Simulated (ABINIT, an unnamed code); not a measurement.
# KH2N (P2_1/m): G0W0 on several meshes in ABINIT

How does the mesh move the gap of KH2N (P2_1/m)?

Program: ABINIT 10.8.3. Level of theory: LDA and many-body steps on it, plane waves. Results are calculated unless marked as measured.

**1. Set-up**

The structure is monoclinic, space group P2_1/m (No. 11). The conventional cell has a = 4.586 Å, b = 3.904 Å, c = 6.223 Å, α = 90.00°, β = 95.80°, γ = 90.00°. Nearest to K lie 6 H at 2.75 to 2.80 Å and 6 N at 2.99 to 3.26 Å. H has 1 N at 1.04 Å and 3 H at 1.64 to 2.34 Å and 3 K at 2.75 to 2.80 Å nearest. Nearest to N lie 6 H at 1.04 to 3.15 Å and 6 K at 2.99 to 3.26 Å. Farther neighbours and most contacts between anions are not listed.

The cell and positions come from the Crystallography Open Database and are kept as given unless a step says otherwise.

**2. Empty states on the mesh, 4×4×2 mesh, 293 bands**

This step: ABINIT 10.8.3; DFT, LDA, plane waves, norm-conserving pseudopotentials.

The sums over transitions need many empty states on a uniform mesh; this step solves for them.

run.abi

```
acell 3*1.0 Angstrom
rprim 
  4.586000000000 -0.000000000000 -0.000000000000
  -0.000000000000 3.904000000000 0.000000000000
  -0.628873337400 0.000000000000 6.191142651000
ntypat 3
znucl 19 1 7
natom 8
typat 1 1 2 2 2 2 3 3
xred 
  0.228000000000 0.250000000000 0.295000000000
  0.772000000000 0.750000000000 0.705000000000
  0.290000000000 0.040000000000 0.880000000000
  0.710000000000 0.540000000000 0.120000000000
  0.710000000000 0.960000000000 0.120000000000
  0.290000000000 0.460000000000 0.880000000000
  0.289000000000 0.250000000000 0.778000000000
  0.711000000000 0.750000000000 0.222000000000
pp_dirpath "pseudos"
pseudos "K.upf, H.upf, N.upf"
ecut 36
ngkpt 4 4 2
nshiftk 1
shiftk 0 0 0
kptopt 1
chksymbreak 0
iscf -2
irdden 1
istwfk *1
nband 293
nbdbuf 26
tolwfr 1e-09
nstep 60
prtvol 0
indata_prefix "in"
outdata_prefix "out"
tmpdata_prefix "tmp"
```

Run with:

```console
$ OMP_NUM_THREADS=1 mpirun -n 4 abinit run.abi > log
```

Numbers of over 12 decimals in the logs are rounded to 6 here.

The log of the run:

```text
.Version 10.8.3 of ABINIT. v10.8.2 released Aug 2026.

 Symmetries : space group P2_1/m (# 11); Bravais mP (primitive monocl.)
[... echo of the input left out ...]
== DATASET  1 ==================================================================
-   mpi_nproc: 4, omp_nthreads: 1 (-1 if OMP is not activated)

--- !DatasetInfo
iteration_state: {dtset: 1, }
dimensions: {natom: 8, nkpt: 18, mband: 293, nsppol: 1, nspinor: 1, nspden: 1, mpw: 7764, }
cutoff_energies: {ecut:  36.0, pawecutdg:  -1.0, }
[...]
3.57769    3.58257    3.59403    3.59477    3.60080    3.62997    3.63683    3.63934
   3.64525    3.64867    3.65065    3.65897    3.66591    3.66799    3.67405    3.68906
   3.71061    3.71310    3.71586    3.72677    3.73516
 prteigrs : prtvol=0 or 1, do not print more k-points.

== END DATASET(S) ==============================================================
================================================================================

 -outvars: echo values of variables after computation  --------
            nband         293
             nkpt          18
          spgroup          11
 [... the other variables as echoed above ...]

 Calculation completed.
```

It took 8.4 min on 4 MPI ranks of Arm Neoverse V2, shared host; peak memory 0.92 GiB.

Numbers from this step:

| Property | Result |
| --- | --- |
| gap | 1.719 eV |
| k of the valence top | 0, 0, 0 |
| k of the conduction bottom | 0, 0, 0 |
| least direct gap | 1.719 eV |
| k points computed | 18 |
| lowest point of the top converged band, above the valence top | 92.5163 eV |

On this mesh the gap is 1.719 eV.

The density comes from a self-consistent run that is not shown.

**3. Screening, 4×4×2 mesh, 118 bands, screening to 141.5 eV**

The RPA dielectric matrix is built and inverted for each q.

This step: RPA screening on LDA, plane waves, norm-conserving pseudopotentials.

Edit run.abi of step 2 so:

```diff
@@ -26,10 +26,11 @@
 chksymbreak 0
-iscf -2
-irdden 1
 istwfk *1
-nband 293
-nbdbuf 26
-tolwfr 1e-09
-nstep 60
-prtvol 0
+occopt 1
+irdwfk 1
+optdriver 3
+nband 118
+ecuteps 5.2
+inclvkb 2
+awtr 1
+symchi 1
 indata_prefix "in"
```

The log of the run:

```text
.Version 10.8.3 of ABINIT. v10.8.2 released Aug 2026.

 Symmetries : space group P2_1/m (# 11); Bravais mP (primitive monocl.)
[... echo of the input left out ...]
== DATASET  1 ==================================================================
-   mpi_nproc: 4, omp_nthreads: 1 (-1 if OMP is not activated)

--- !DatasetInfo
iteration_state: {dtset: 1, }
dimensions: {natom: 8, nkpt: 18, mband: 118, nsppol: 1, nspinor: 1, nspden: 1, mpw: 7764, }
cutoff_energies: {ecut:  36.0, pawecutdg:  -1.0, }
electrons: {nelect:   3.20000000E+01, charge:   0.00000000E+00, occopt:   1.00000000E+00, tsmear:   1.00000000E-02, }

 SCREENING: Calculation of the susceptibility and dielectric matrices

 Based on a program developped by R.W. Godby, V. Olevano, G. Onida, and L. Reining.
 Incorporated in ABINIT by V. Olevano, G.-M. Rignanese, and M. Torrent.
.Using double precision arithmetic ; gwpc =  8

[... cell and pseudopotentials left out ...]
--------------------------------------------------------------------------------

 ==== K-mesh for the wavefunctions ====
 Number of points in the irreducible wedge :    18
[... list of points left out ...]
 Together with  4 symmetry operations and time-reversal symmetry
 yields    32 points in the full Brillouin Zone.

 ==== Q-mesh for the screening function ====
 Number of points in the irreducible wedge :    18
[... list of points left out ...]
 Together with  4 symmetry operations and time-reversal symmetry
 yields    32 points in the full Brillouin Zone.

 setmesh: FFT mesh size selected  =    36x   30x   45
          total number of points  =        48600

 vcoul_init : cutoff-mode = AUXILIARY_FUNCTION
 q-points for optical limit:   1
     1)      0.000010    0.000020    0.000030

- screening: taking advantage of time-reversal symmetry
- Maximum band index for partially occupied states nbvw = 16
- Remaining bands to be divided among processors   nbcw = 102
- Number of bands treated by each node ~25

 Number of electrons calculated from density =   32.0000; Expected =   32.0000
 average of density, n =  0.042780
 r_s =    1.7737
 omega_plasma =   19.9515 [eV]

 calculating chi0 at frequencies [eV] :
  1    0.000000E+00    0.000000E+00
  2    0.000000E+00    1.995147E+01

--------------------------------------------------------------------------------
  q-point number  1        q = ( 0.000000, 0.000000, 0.000000) [r.l.u.]
--------------------------------------------------------------------------------
[... chi0 elements left out ...]
 For q-point:  0.000010 0.000020 0.000030
  dielectric constant =   2.6101
  dielectric constant without local fields =   3.0019

  Average fulfillment of the sum rule on Im[epsilon] for q-point    1 :     62.11  [%]
[... wings left out ...]
  q-point number  2        q = ( 0.250000, 0.000000, 0.000000) [r.l.u.]
--------------------------------------------------------------------------------
[... chi0 elements left out ...]
  Average fulfillment of the sum rule on Im[epsilon] for q-point    2 :     72.00  [%]

 [... 16 further q-points ...]
```

Wall time 3.8 min (4 MPI ranks); peak memory 3 GiB.

Numbers from this step:

```yaml
eps_infinity_with_local_fields_on_this_mesh_along_the_program_s_q_direction: 2.610
the_same_without_local_fields: 3.002
plasma_frequency: 19.95 eV
plane_waves_in_the_screening_matrix: 425
```

Local fields lower ε∞ by 13 %. On a Γ-centred mesh this coarse the value itself is usually too large, while a short band sum pulls it down.

**4. 4×4×2**

The self-energy is evaluated for the states that the input lists, and the levels follow from it, in one-shot runs by the linearised quasiparticle equation.

This step: G0W0 on LDA, plane waves, norm-conserving pseudopotentials.

Edit run.abi of step 3 so:

```diff
@@ -29,8 +29,15 @@
 irdwfk 1
-optdriver 3
+optdriver 4
 nband 118
+gwcalctyp 0
+ecutsigx 36
+symsigma 1
+nkptgw 1
+kptgw 
+  0.0000000000 0.0000000000 0.0000000000
+bdgw 
+  15 18
 ecuteps 5.2
-inclvkb 2
-awtr 1
-symchi 1
+irdscr 1
+ppmodel 1
 indata_prefix "in"
```

The log of the run:

```text
.Version 10.8.3 of ABINIT. v10.8.2 released Aug 2026.

 Symmetries : space group P2_1/m (# 11); Bravais mP (primitive monocl.)
[... echo of the input left out ...]
== DATASET  1 ==================================================================
-   mpi_nproc: 4, omp_nthreads: 1 (-1 if OMP is not activated)

--- !DatasetInfo
iteration_state: {dtset: 1, }
dimensions: {natom: 8, nkpt: 18, mband: 118, nsppol: 1, nspinor: 1, nspden: 1, mpw: 7764, }
cutoff_energies: {ecut:  36.0, pawecutdg:  -1.0, }
electrons: {nelect:   3.20000000E+01, charge:   0.00000000E+00, occopt:   1.00000000E+00, tsmear:   1.00000000E-02, }

 SIGMA: Calculation of the GW corrections

 Based on a program developped by R.W. Godby, V. Olevano, G. Onida, and L. Reining.
 Incorporated in ABINIT by V. Olevano, G.-M. Rignanese, and M. Torrent.
.Using double precision arithmetic ; gwpc =  8

[... cell and pseudopotentials left out ...]
--------------------------------------------------------------------------------

 ==== K-mesh for the wavefunctions ====
 Number of points in the irreducible wedge :    18
[... list of points left out ...]
 Together with  4 symmetry operations and time-reversal symmetry
 yields    32 points in the full Brillouin Zone.

 ==== Q-mesh for screening function ====
 Number of points in the irreducible wedge :    18
[... list of points left out ...]
 Together with  4 symmetry operations and time-reversal symmetry
 yields    32 points in the full Brillouin Zone.

 vcoul_init : cutoff-mode = AUXILIARY_FUNCTION
 q-points for optical limit:   1
     1)      0.000010    0.000020    0.000030
 setmesh: FFT mesh size selected  =    48x   40x   64
          total number of points  =       122880

 Number of electrons calculated from density =   32.0000; Expected =   32.0000
 average of density, n =  0.042780
 r_s =    1.7737
 omega_plasma =   19.9515 [eV]

 === KS Band Gaps ===
  >>>> For spin  1
   Minimum direct gap =   1.7196 [eV], located at k-point      :   0.0000  0.0000  0.0000
   Fundamental gap    =   1.7196 [eV], Top of valence bands at :   0.0000  0.0000  0.0000
                                       Bottom of conduction at :   0.0000  0.0000  0.0000
 SIGMA fundamental parameters:
 PLASMON POLE MODEL  1
 number of plane-waves for SigmaX                 7699
 number of plane-waves for SigmaC and W            425
 number of plane-waves for wavefunctions          7699
 number of bands                                   118
 number of independent spin polarizations            1
 number of spinorial components                      1
 number of k-points in IBZ                          18
 number of q-points in IBZ                          18
 number of symmetry operations                       4
 number of k-points in BZ                           32
 number of q-points in BZ                           32
 number of frequencies for dSigma/dE                 9
 frequency step for dSigma/dE [eV]                0.25
 number of omega for Sigma on real axis              0
 max omega for Sigma on real axis  [eV]           0.00
 zcut for avoiding poles [eV]                     0.10

 EPSILON^-1 parameters (SCR file):
 dimension of the eps^-1 matrix on file            425
 dimension of the eps^-1 matrix used               425
 number of plane-waves for wavefunctions          7699
 number of bands                                   118
 number of q-points in IBZ                          18
 number of frequencies                               2
 number of real frequencies                          1
 number of imag frequencies                          1

 matrix elements of self-energy operator (all in [eV])

 Perturbative Calculation

--- !SelfEnergy_ee
iteration_state: {dtset: 1, }
kpoint     : [   0.000,    0.000,    0.000, ]
spin       : 1
KS_gap     :    1.720
QP_gap     :    3.787
Delta_QP_KS:    2.067
data: !SigmaeeData |
     Band     E0 <VxcDFT>   SigX SigC(E0)      Z dSigC/dE  Sig(E)    E-E0       E
       15   1.014 -14.797 -19.091   3.080   0.771  -0.298 -15.732  -0.935   0.079
       16   1.453 -15.443 -19.524   3.052   0.772  -0.295 -16.237  -0.794   0.659
       17   3.172  -8.924  -4.621  -2.801   0.848  -0.180  -7.651   1.273   4.445
       18   5.166  -8.627  -3.773  -2.983   0.852  -0.174  -7.033   1.594   6.759

== END DATASET(S) ==============================================================
================================================================================

 -outvars: echo values of variables after computation  --------
           etotal      0.0000000000E+00
            nband         118
             nkpt          18
          spgroup          11
 [... the other variables as echoed above ...]

 Calculation completed.
```

Run time: 19 s. Hardware: 4 MPI ranks; peak memory 2.9 GiB; 76 s of CPU time.

This step gave:

| Item | Value |
| --- | --- |
| G0W0 gap on the points computed | 3.786 eV |
| starting gap on the mesh | 1.719 eV |
| k of the valence top | 0, 0, 0 |
| k of the conduction bottom | 0, 0, 0 |
| Z at the valence top | 0.772 |
| Z at the conduction bottom | 0.848 |
| least direct G0W0 gap on the computed points | 3.786 eV |

The gap on the mesh goes from 1.72 eV to 3.79 eV, a correction of +2.07 eV.

**5. Empty states on the mesh, 2×2×2 mesh, 128 bands**

This step: DFT, LDA, plane waves, norm-conserving pseudopotentials.

Edit run.abi of step 4 so:

```diff
@@ -21,3 +21,3 @@
 ecut 36
-ngkpt 4 4 2
+ngkpt 2 2 2
 nshiftk 1
@@ -26,18 +26,10 @@
 chksymbreak 0
+iscf -2
+irdden 1
 istwfk *1
-occopt 1
-irdwfk 1
-optdriver 4
-nband 118
-gwcalctyp 0
-ecutsigx 36
-symsigma 1
-nkptgw 1
-kptgw 
-  0.0000000000 0.0000000000 0.0000000000
-bdgw 
-  15 18
-ecuteps 5.2
-irdscr 1
-ppmodel 1
+nband 128
+nbdbuf 10
+tolwfr 1e-09
+nstep 60
+prtvol 0
 indata_prefix "in"
```

The log of the run:

```text
.Version 10.8.3 of ABINIT. v10.8.2 released Aug 2026.

 Symmetries : space group P2_1/m (# 11); Bravais mP (primitive monocl.)
[... echo of the input left out ...]
== DATASET  1 ==================================================================
-   mpi_nproc: 4, omp_nthreads: 1 (-1 if OMP is not activated)

--- !DatasetInfo
iteration_state: {dtset: 1, }
dimensions: {natom: 8, nkpt: 8, mband: 128, nsppol: 1, nspinor: 1, nspden: 1, mpw: 7764, }
cutoff_energies: {ecut:  36.0, pawecutdg:  -1.0, }
[...]
1.72437    1.75089    1.77590    1.79882    1.81331    1.81573    1.82490    1.82798
   1.83017    1.84276    1.86281    1.88250    1.89433    1.90546    1.92576    1.93681
 prteigrs : prtvol=0 or 1, do not print more k-points.

== END DATASET(S) ==============================================================
================================================================================

 -outvars: echo values of variables after computation  --------
            nband         128
             nkpt           8
          spgroup          11
 [... the other variables as echoed above ...]

 Calculation completed.
```

Elapsed: 56 s, on 4 MPI ranks; peak memory 0.45 GiB.

This step gave:

* gap: 1.719 eV
* k of the valence top: 0, 0, 0
* k of the conduction bottom: 0, 0, 0
* least direct gap: 1.719 eV
* k points computed: 8
* lowest point of the top converged band, above the valence top: 47.88 eV

On this mesh the gap is 1.719 eV.

**6. Screening, 2×2×2 mesh, 118 bands, screening to 141.5 eV**

This step: RPA screening on LDA, plane waves, norm-conserving pseudopotentials.

Edit run.abi of step 5 so:

```diff
@@ -26,10 +26,11 @@
 chksymbreak 0
-iscf -2
-irdden 1
 istwfk *1
-nband 128
-nbdbuf 10
-tolwfr 1e-09
-nstep 60
-prtvol 0
+occopt 1
+irdwfk 1
+optdriver 3
+nband 118
+ecuteps 5.2
+inclvkb 2
+awtr 1
+symchi 1
 indata_prefix "in"
```

The log of the run:

```text
.Version 10.8.3 of ABINIT. v10.8.2 released Aug 2026.

 Symmetries : space group P2_1/m (# 11); Bravais mP (primitive monocl.)
[... echo of the input left out ...]
== DATASET  1 ==================================================================
-   mpi_nproc: 4, omp_nthreads: 1 (-1 if OMP is not activated)

--- !DatasetInfo
iteration_state: {dtset: 1, }
dimensions: {natom: 8, nkpt: 8, mband: 118, nsppol: 1, nspinor: 1, nspden: 1, mpw: 7764, }
cutoff_energies: {ecut:  36.0, pawecutdg:  -1.0, }
electrons: {nelect:   3.20000000E+01, charge:   0.00000000E+00, occopt:   1.00000000E+00, tsmear:   1.00000000E-02, }

 SCREENING: Calculation of the susceptibility and dielectric matrices

 Based on a program developped by R.W. Godby, V. Olevano, G. Onida, and L. Reining.
 Incorporated in ABINIT by V. Olevano, G.-M. Rignanese, and M. Torrent.
.Using double precision arithmetic ; gwpc =  8

[... cell and pseudopotentials left out ...]
--------------------------------------------------------------------------------

 ==== K-mesh for the wavefunctions ====
 Number of points in the irreducible wedge :     8
[... list of points left out ...]
 Together with  4 symmetry operations and time-reversal symmetry
 yields     8 points in the full Brillouin Zone.

 ==== Q-mesh for the screening function ====
 Number of points in the irreducible wedge :     8
[... list of points left out ...]
 Together with  4 symmetry operations and time-reversal symmetry
 yields     8 points in the full Brillouin Zone.

 setmesh: FFT mesh size selected  =    36x   30x   45
          total number of points  =        48600

 vcoul_init : cutoff-mode = AUXILIARY_FUNCTION
 q-points for optical limit:   1
     1)      0.000010    0.000020    0.000030

- screening: taking advantage of time-reversal symmetry
- Maximum band index for partially occupied states nbvw = 16
- Remaining bands to be divided among processors   nbcw = 102
- Number of bands treated by each node ~25

 Number of electrons calculated from density =   32.0000; Expected =   32.0000
 average of density, n =  0.042780
 r_s =    1.7737
 omega_plasma =   19.9515 [eV]

 calculating chi0 at frequencies [eV] :
  1    0.000000E+00    0.000000E+00
  2    0.000000E+00    1.995147E+01

--------------------------------------------------------------------------------
  q-point number  1        q = ( 0.000000, 0.000000, 0.000000) [r.l.u.]
--------------------------------------------------------------------------------
[... chi0 elements left out ...]
 For q-point:  0.000010 0.000020 0.000030
  dielectric constant =   2.8826
  dielectric constant without local fields =   3.3005

  Average fulfillment of the sum rule on Im[epsilon] for q-point    1 :     61.95  [%]
[... wings left out ...]
  q-point number  2        q = ( 0.500000, 0.000000, 0.000000) [r.l.u.]
--------------------------------------------------------------------------------
[... chi0 elements left out ...]
  Average fulfillment of the sum rule on Im[epsilon] for q-point    2 :     67.53  [%]

 [... 6 further q-points ...]
```

Wall time 44 s (4 MPI ranks); peak memory 1.6 GiB; 2.9 min of CPU time.

This step gave:

| Item | Value |
| --- | --- |
| ε∞ with local fields, on this mesh, along the program's q direction | 2.883 |
| the same without local fields | 3.300 |
| plasma frequency | 19.95 eV |
| plane waves in the screening matrix | 425 |

[end of part 1 of 2]

[Paths, hosts, dates, memory and timing lines, banners, echoed tables and standing remarks are left out of the program output.]

[Logs are printed without paths, hosts, clocks, repeated set-up lines and the standing remarks that a program may print on its own settings, such as how far it seeks lower states.]

[Runs of the session that timed out or met a known fault of the program may be left out.]

[Hosts, paths, dates, database ids (printed as entryN), source tags and the programs' standing remarks are cut or masked in the printed files.]

[G0W0 gaps are taken among the corrected bands and points alone; a level outside them can change the order at an edge.]

[Where the unnamed code stands beside ABINIT at settings called matched, ABINIT's density can come from a denser mesh and the files from another edition; pairs whose starting gaps differed by over 0.03 eV were left out, so agreement reads better than it is.]
